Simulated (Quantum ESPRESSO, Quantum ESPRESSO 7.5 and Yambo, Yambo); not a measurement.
# SnSe (Pnma): G0W0 with Yambo, start to end

How does a plane-wave GW calculation on SnSe (Pnma) run from the first input to the gap?

Main program and level: Quantum ESPRESSO 7.5 and Yambo 5.3.0; PBE and many-body steps on it, plane waves.

The database entry behind the starting cell differs from later determinations by our own check (an axis about 0.9 % long against later determinations), so it need not match the best structure at ambient conditions.

## (1) The structure

It takes space group Pnma (No. 62, orthorhombic). The conventional cell has a = 11.420 Å, b = 4.190 Å, c = 4.460 Å, α = 90.00°, β = 90.00°, γ = 90.00°. Nearest to Sn lie 5 Se at 2.69 to 3.32 Å. Nearest to Se lie 5 Sn at 2.69 to 3.32 Å. Farther neighbours and most contacts between anions are not listed.

As a file:

```cif
data_structure
_symmetry_space_group_name_H-M 'Pnma'
_symmetry_Int_Tables_number 62
_cell_length_a 11.4200
_cell_length_b 4.1900
_cell_length_c 4.4600
_cell_angle_alpha 90.000
_cell_angle_beta 90.000
_cell_angle_gamma 90.000
_cell_volume 213.41
loop_
_atom_site_label
_atom_site_type_symbol
_atom_site_symmetry_multiplicity
_atom_site_Wyckoff_symbol
_atom_site_fract_x
_atom_site_fract_y
_atom_site_fract_z
_atom_site_occupancy
Sn1 Sn 4 c 0.12300 0.25000 0.09100 1
Se1 Se 4 c 0.35700 0.25000 0.01600 1
```

The cell and positions come from the Crystallography Open Database and are kept as given unless a step says otherwise.

## (2) Ground state

This step: Quantum ESPRESSO 7.5; DFT, PBE, plane waves, norm-conserving pseudopotentials.

The ground-state density comes first.

Input file pw.in:

```
&control
  calculation = 'scf'
  prefix = 'x'
  outdir = 'o'
  pseudo_dir = 'pseudo'
  tprnfor = .true.
  tstress = .true.
/
&system
  ibrav = 0
  nat = 8
  ntyp = 2
  ecutwfc = 104.0
  nbnd = 100
  force_symmorphic = .true.
/
&electrons
  conv_thr = 1e-10
  electron_maxstep = 80
  mixing_beta = 0.5
/
ATOMIC_SPECIES
  Sn 118.71 Sn.upf
  Se 78.971 Se.upf
CELL_PARAMETERS angstrom
  11.4200000000 0.0000000000 0.0000000000
  0.0000000000 4.1900000000 0.0000000000
  0.0000000000 0.0000000000 4.4600000000
ATOMIC_POSITIONS crystal
  Sn 0.1230000000 0.2500000000 0.0910000000
  Sn 0.3770000000 0.7500000000 0.5910000000
  Sn 0.6230000000 0.2500000000 0.4090000000
  Sn 0.8770000000 0.7500000000 0.9090000000
  Se 0.3570000000 0.2500000000 0.0160000000
  Se 0.1430000000 0.7500000000 0.5160000000
  Se 0.8570000000 0.2500000000 0.4840000000
  Se 0.6430000000 0.7500000000 0.9840000000
K_POINTS automatic
  2 6 6 0 0 0
```

Run with:

```console
> OMP_NUM_THREADS=1 mpirun -n 8 pw.x -nk 8 -in pw.in > pw.out
```

What it wrote:

```text
Program PWSCF v.7.5 starts

     This program is part of the open-source Quantum ESPRESSO suite
     for quantum simulation of materials; please cite
         "P. Giannozzi et al., J. Phys.:Condens. Matter 21 395502 (2009);
         "P. Giannozzi et al., J. Phys.:Condens. Matter 29 465901 (2017);
         "P. Giannozzi et al., J. Chem. Phys. 152 154105 (2020);
     in publications or presentations arising from this work. More details at
     Message from routine setup:
     using ibrav=0 with symmetry is DISCOURAGED, use correct ibrav instead

     G-vector sticks info

     bravais-lattice index     =            0
     lattice parameter (alat)  =      21.5807  a.u.
     unit-cell volume          =    1440.1628 (a.u.)^3
     number of atoms/cell      =            8
     number of atomic types    =            2
     number of electrons       =       184.00
     number of Kohn-Sham states=          100
     kinetic-energy cutoff     =     104.0000  Ry
     charge density cutoff     =     416.0000  Ry
     scf convergence threshold =      1.0E-10
     mixing beta               =       0.5000
     number of iterations used =            8  plain     mixing
     Exchange-correlation= PBE
                           (   1   4   3   4   0   0   0)

     celldm(1)=  21.580672  celldm(2)=   0.000000  celldm(3)=   0.000000
     celldm(4)=   0.000000  celldm(5)=   0.000000  celldm(6)=   0.000000

     crystal axes: (cart. coord. in units of alat)
               a(1) = (   1.000000   0.000000   0.000000 )
               a(2) = (   0.000000   0.366900   0.000000 )
               a(3) = (   0.000000   0.000000   0.390543 )

     reciprocal axes: (cart. coord. in units 2 pi/alat)
               b(1) = (  1.000000  0.000000  0.000000 )
               b(2) = (  0.000000  2.725537  0.000000 )
               b(3) = (  0.000000  0.000000  2.560538 )
     Pseudo is Norm-conserving + core correction, Zval = 22.0
     Generated using ONCVPSP code by D. R. Hamann
     Using radial grid of 1628 points,  6 beta functions with:
     Pseudo is Norm-conserving + core correction, Zval = 24.0
     Generated using ONCVPSP code by D. R. Hamann
     Using radial grid of 1214 points,  6 beta functions with:
     Sn               22.00   118.71000     Sn( 1.00)
     Se               24.00    78.97100     Se( 1.00)

      2 Sym. Ops., with inversion, found

   Cartesian axes

     site n.     atom                  positions (alat units)
         1        Sn     tau(   1) = (   0.1230000   0.0917250   0.0355394  )
         2        Sn     tau(   2) = (   0.3770000   0.2751751   0.2308109  )
         3        Sn     tau(   3) = (   0.6230000   0.0917250   0.1597320  )
         4        Sn     tau(   4) = (   0.8770000   0.2751751   0.3550035  )
         5        Se     tau(   5) = (   0.3570000   0.0917250   0.0062487  )
         6        Se     tau(   6) = (   0.1430000   0.2751751   0.2015201  )
         7        Se     tau(   7) = (   0.8570000   0.0917250   0.1890228  )
         8        Se     tau(   8) = (   0.6430000   0.2751751   0.3842942  )

     number of k points=    40
                       cart. coord. in units 2pi/alat
        k(    1) = (   0.0000000   0.0000000   0.0000000), wk =   0.0277778
        k(    2) = (   0.0000000   0.0000000   0.4267564), wk =   0.0555556
        k(    3) = (   0.0000000   0.0000000   0.8535127), wk =   0.0555556
        k(    4) = (   0.0000000   0.0000000  -1.2802691), wk =   0.0277778
        k(    5) = (   0.0000000   0.4542562   0.0000000), wk =   0.0555556
        k(    6) = (   0.0000000   0.4542562   0.4267564), wk =   0.0555556
        k(    7) = (   0.0000000   0.4542562   0.8535127), wk =   0.0555556
        k(    8) = (   0.0000000   0.4542562  -1.2802691), wk =   0.0555556
        k(    9) = (   0.0000000   0.9085123   0.0000000), wk =   0.0555556
        k(   10) = (   0.0000000   0.9085123   0.4267564), wk =   0.0555556
     [... 28 further rows ...]
        k(   39) = (   0.5000000   0.9085123  -0.4267564), wk =   0.0555556
        k(   40) = (   0.5000000   0.9085123  -0.8535127), wk =   0.0555556

     Dense  grid:   206421 G-vectors     FFT dimensions: ( 144,  54,  60)

     Initial potential from superposition of free atoms

     starting charge     183.9935, renormalised to     184.0000
     Starting wfcs are  104 randomized atomic wfcs

     per-process dynamical memory:   407.7 Mb

     Self-consistent Calculation

     iteration #  1     ecut=   104.00 Ry     beta= 0.50

     Threshold (ethr) on eigenvalues was too large:
     Diagonalizing with lowered threshold

     total energy              =   -4478.86221874 Ry
     estimated scf accuracy    <       0.20205875 Ry

     iteration #  2     ecut=   104.00 Ry     beta= 0.50

     total energy              =   -4478.91017724 Ry
     estimated scf accuracy    <       0.03056129 Ry

     iteration #  3     ecut=   104.00 Ry     beta= 0.50

     total energy              =   -4478.91569905 Ry
     estimated scf accuracy    <       0.00304331 Ry

     iteration #  4     ecut=   104.00 Ry     beta= 0.50

     total energy              =   -4478.91599433 Ry
     estimated scf accuracy    <       0.00039641 Ry

     iteration #  5     ecut=   104.00 Ry     beta= 0.50

     total energy              =   -4478.91604841 Ry
     estimated scf accuracy    <       0.00004608 Ry

     iteration #  6     ecut=   104.00 Ry     beta= 0.50

     total energy              =   -4478.91604329 Ry
     estimated scf accuracy    <       0.00009209 Ry

     iteration #  7     ecut=   104.00 Ry     beta= 0.50

     total energy              =   -4478.91605809 Ry
     estimated scf accuracy    <       0.00000905 Ry

     iteration #  8     ecut=   104.00 Ry     beta= 0.50

     total energy              =   -4478.91605912 Ry
     estimated scf accuracy    <       0.00000019 Ry

     iteration #  9     ecut=   104.00 Ry     beta= 0.50

     total energy              =   -4478.91605917 Ry
     estimated scf accuracy    <       0.00000006 Ry

     iteration # 10     ecut=   104.00 Ry     beta= 0.50

     total energy              =   -4478.91605918 Ry
     estimated scf accuracy    <          1.6E-09 Ry

     iteration # 11     ecut=   104.00 Ry     beta= 0.50

     total energy              =   -4478.91605918 Ry
     estimated scf accuracy    <          1.5E-10 Ry

     iteration # 12     ecut=   104.00 Ry     beta= 0.50

     End of self-consistent calculation

          k = 0.0000 0.0000 0.0000 ( 25769 PWs)   bands (ev):

  -196.9955-196.9955-196.9955-196.9955-136.4861-136.4861-136.4861-136.4861
  -136.4810-136.4810-136.4810-136.4810-136.4589-136.4589-136.4588-136.4588
  -118.6153-118.6153-118.6153-118.6153 -74.4080 -74.4080 -74.4080 -74.4080
   -74.4072 -74.4072 -74.4070 -74.4070 -74.3592 -74.3592 -74.3589 -74.3589
   -36.6631 -36.6630 -36.6630 -36.6629 -36.6629 -36.6628 -36.6627 -36.6627
   -36.6439 -36.6438 -36.6438 -36.6437 -36.6365 -36.6364 -36.6364 -36.6363
   -36.6317 -36.6316 -36.6315 -36.6314 -10.6102 -10.5981 -10.5954 -10.5932
   -10.5919 -10.5881 -10.5877 -10.5827 -10.5826 -10.5787 -10.5749 -10.5650
   -10.5611 -10.5585 -10.5444 -10.5406 -10.5330 -10.5300 -10.5281 -10.5177
    -3.0574  -2.7280  -1.9706  -1.5009   3.5377   4.6012   5.3611   5.6470
     5.7745   7.2920   7.3723   7.4186   7.8597   7.9211   8.5360   8.9409
     9.2210   9.5700   9.9891  10.2057  11.5609  13.7310  13.8159  13.8400
    14.1048  14.1430  15.0937  15.2866

          k = 0.0000 0.0000 0.4268 ( 25761 PWs)   bands (ev):

  -196.9955-196.9955-196.9955-196.9955-136.4861-136.4861-136.4861-136.4861
  -136.4810-136.4810-136.4810-136.4810-136.4589-136.4589-136.4588-136.4588
  -118.6153-118.6153-118.6153-118.6153 -74.4080 -74.4080 -74.4080 -74.4080
   -74.4072 -74.4072 -74.4070 -74.4070 -74.3592 -74.3592 -74.3589 -74.3589
[...]
13.8600  14.1471  14.6222  14.6320

          k = 0.0000 0.0000 0.8535 ( 25772 PWs)   bands (ev):

  -196.9955-196.9955-196.9955-196.9955-136.4861-136.4861-136.4861-136.4861
  -136.4810-136.4810-136.4810-136.4810-136.4589-136.4589-136.4588-136.4588
  -118.6153-118.6153-118.6153-118.6153 -74.4080 -74.4080 -74.4080 -74.4080
[...]
-10.5940 -10.5903 -10.5893 -10.5867 -10.5733 -10.5717 -10.5686 -10.5668
   -10.5622 -10.5600 -10.5433 -10.5378 -10.5370 -10.5331 -10.5252 -10.5201
    -2.6310  -2.3321  -2.0118  -1.6723   2.7039   3.5183   3.9755   4.5688
     6.3637   7.7148   8.0429   8.4707   8.7884   8.8358   8.9605   9.3086
     9.5076  10.0482  10.2780  10.7691  11.6987  12.2070  12.2324  12.4331
    13.1766  13.2786  13.7402  13.7686

          k = 0.0000 0.0000-1.2803 ( 25792 PWs)   bands (ev):

     [... further k-points ...]

     highest occupied, lowest unoccupied level (ev):    10.7691   11.3101

!    total energy              =   -4478.91605918 Ry
     estimated scf accuracy    <          1.0E-11 Ry

     The total energy is the sum of the following terms:
     one-electron contribution =   -3617.35250291 Ry
     hartree contribution      =    1703.02727398 Ry
     xc contribution           =    -446.79404641 Ry
     ewald contribution        =   -2117.79678384 Ry

     convergence has been achieved in  12 iterations

     Forces acting on atoms (cartesian axes, Ry/au):

     atom    1 type  1   force =    -0.01157776    0.00000000    0.00061381
     atom    2 type  1   force =     0.01157563   -0.00000000    0.00061346
     atom    3 type  1   force =    -0.01157563    0.00000000   -0.00061346
     atom    4 type  1   force =     0.01157776   -0.00000000   -0.00061381
     atom    5 type  2   force =     0.00999149   -0.00000000   -0.00134320
     atom    6 type  2   force =    -0.00999278   -0.00000000   -0.00134372
     atom    7 type  2   force =     0.00999278    0.00000000    0.00134372
     atom    8 type  2   force =    -0.00999149    0.00000000    0.00134320

     Total force =     0.030727     Total SCF correction =     0.000016

     Computing stress (Cartesian axis) and pressure

          total   stress  (Ry/bohr**3)                   (kbar)     P=       25.99
   0.00030553   0.00000000  -0.00000000           44.94        0.00       -0.00
   0.00000000   0.00012079  -0.00000000            0.00       17.77       -0.00
  -0.00000000  -0.00000000   0.00010379           -0.00       -0.00       15.27

     XML data file, charge density, pseudopotentials, collected wavefunctions

=------------------------------------------------------------------------------=
   JOB DONE.
=------------------------------------------------------------------------------=
```

Run time: 5.6 min. Hardware: 8 MPI ranks of Arm Neoverse V2, shared host; peak memory 4.7 GiB; 45 min of CPU time.

This step gave:

| Property | Result |
| --- | --- |
| total energy | -60938.7574 eV |
| gap | 0.5410 eV |
| k of the valence top | 0, 0, 0.3333 |
| k of the conduction bottom | 0, 0.3333, 0 |
| least direct gap | 0.7138 eV |
| pressure | 2.599 GPa |

The gap is indirect, with the least direct gap 0.17 eV higher.

With these pseudopotential files and this cutoff the stress is not reliable, so the pressure is no result.

[end of part 1 of 3]

[Paths, hosts, dates, memory and timing lines, banners, echoed tables and standing remarks are left out of the program output.]

[Logs are printed without paths, hosts, clocks, repeated set-up lines and the standing remarks that a program may print on its own settings, such as how far it seeks lower states.]

[Runs of the session that timed out or met a known fault of the program may be left out.]

[Hosts, paths, dates, database ids (printed as entryN), source tags and the programs' standing remarks are cut or masked in the printed files.]
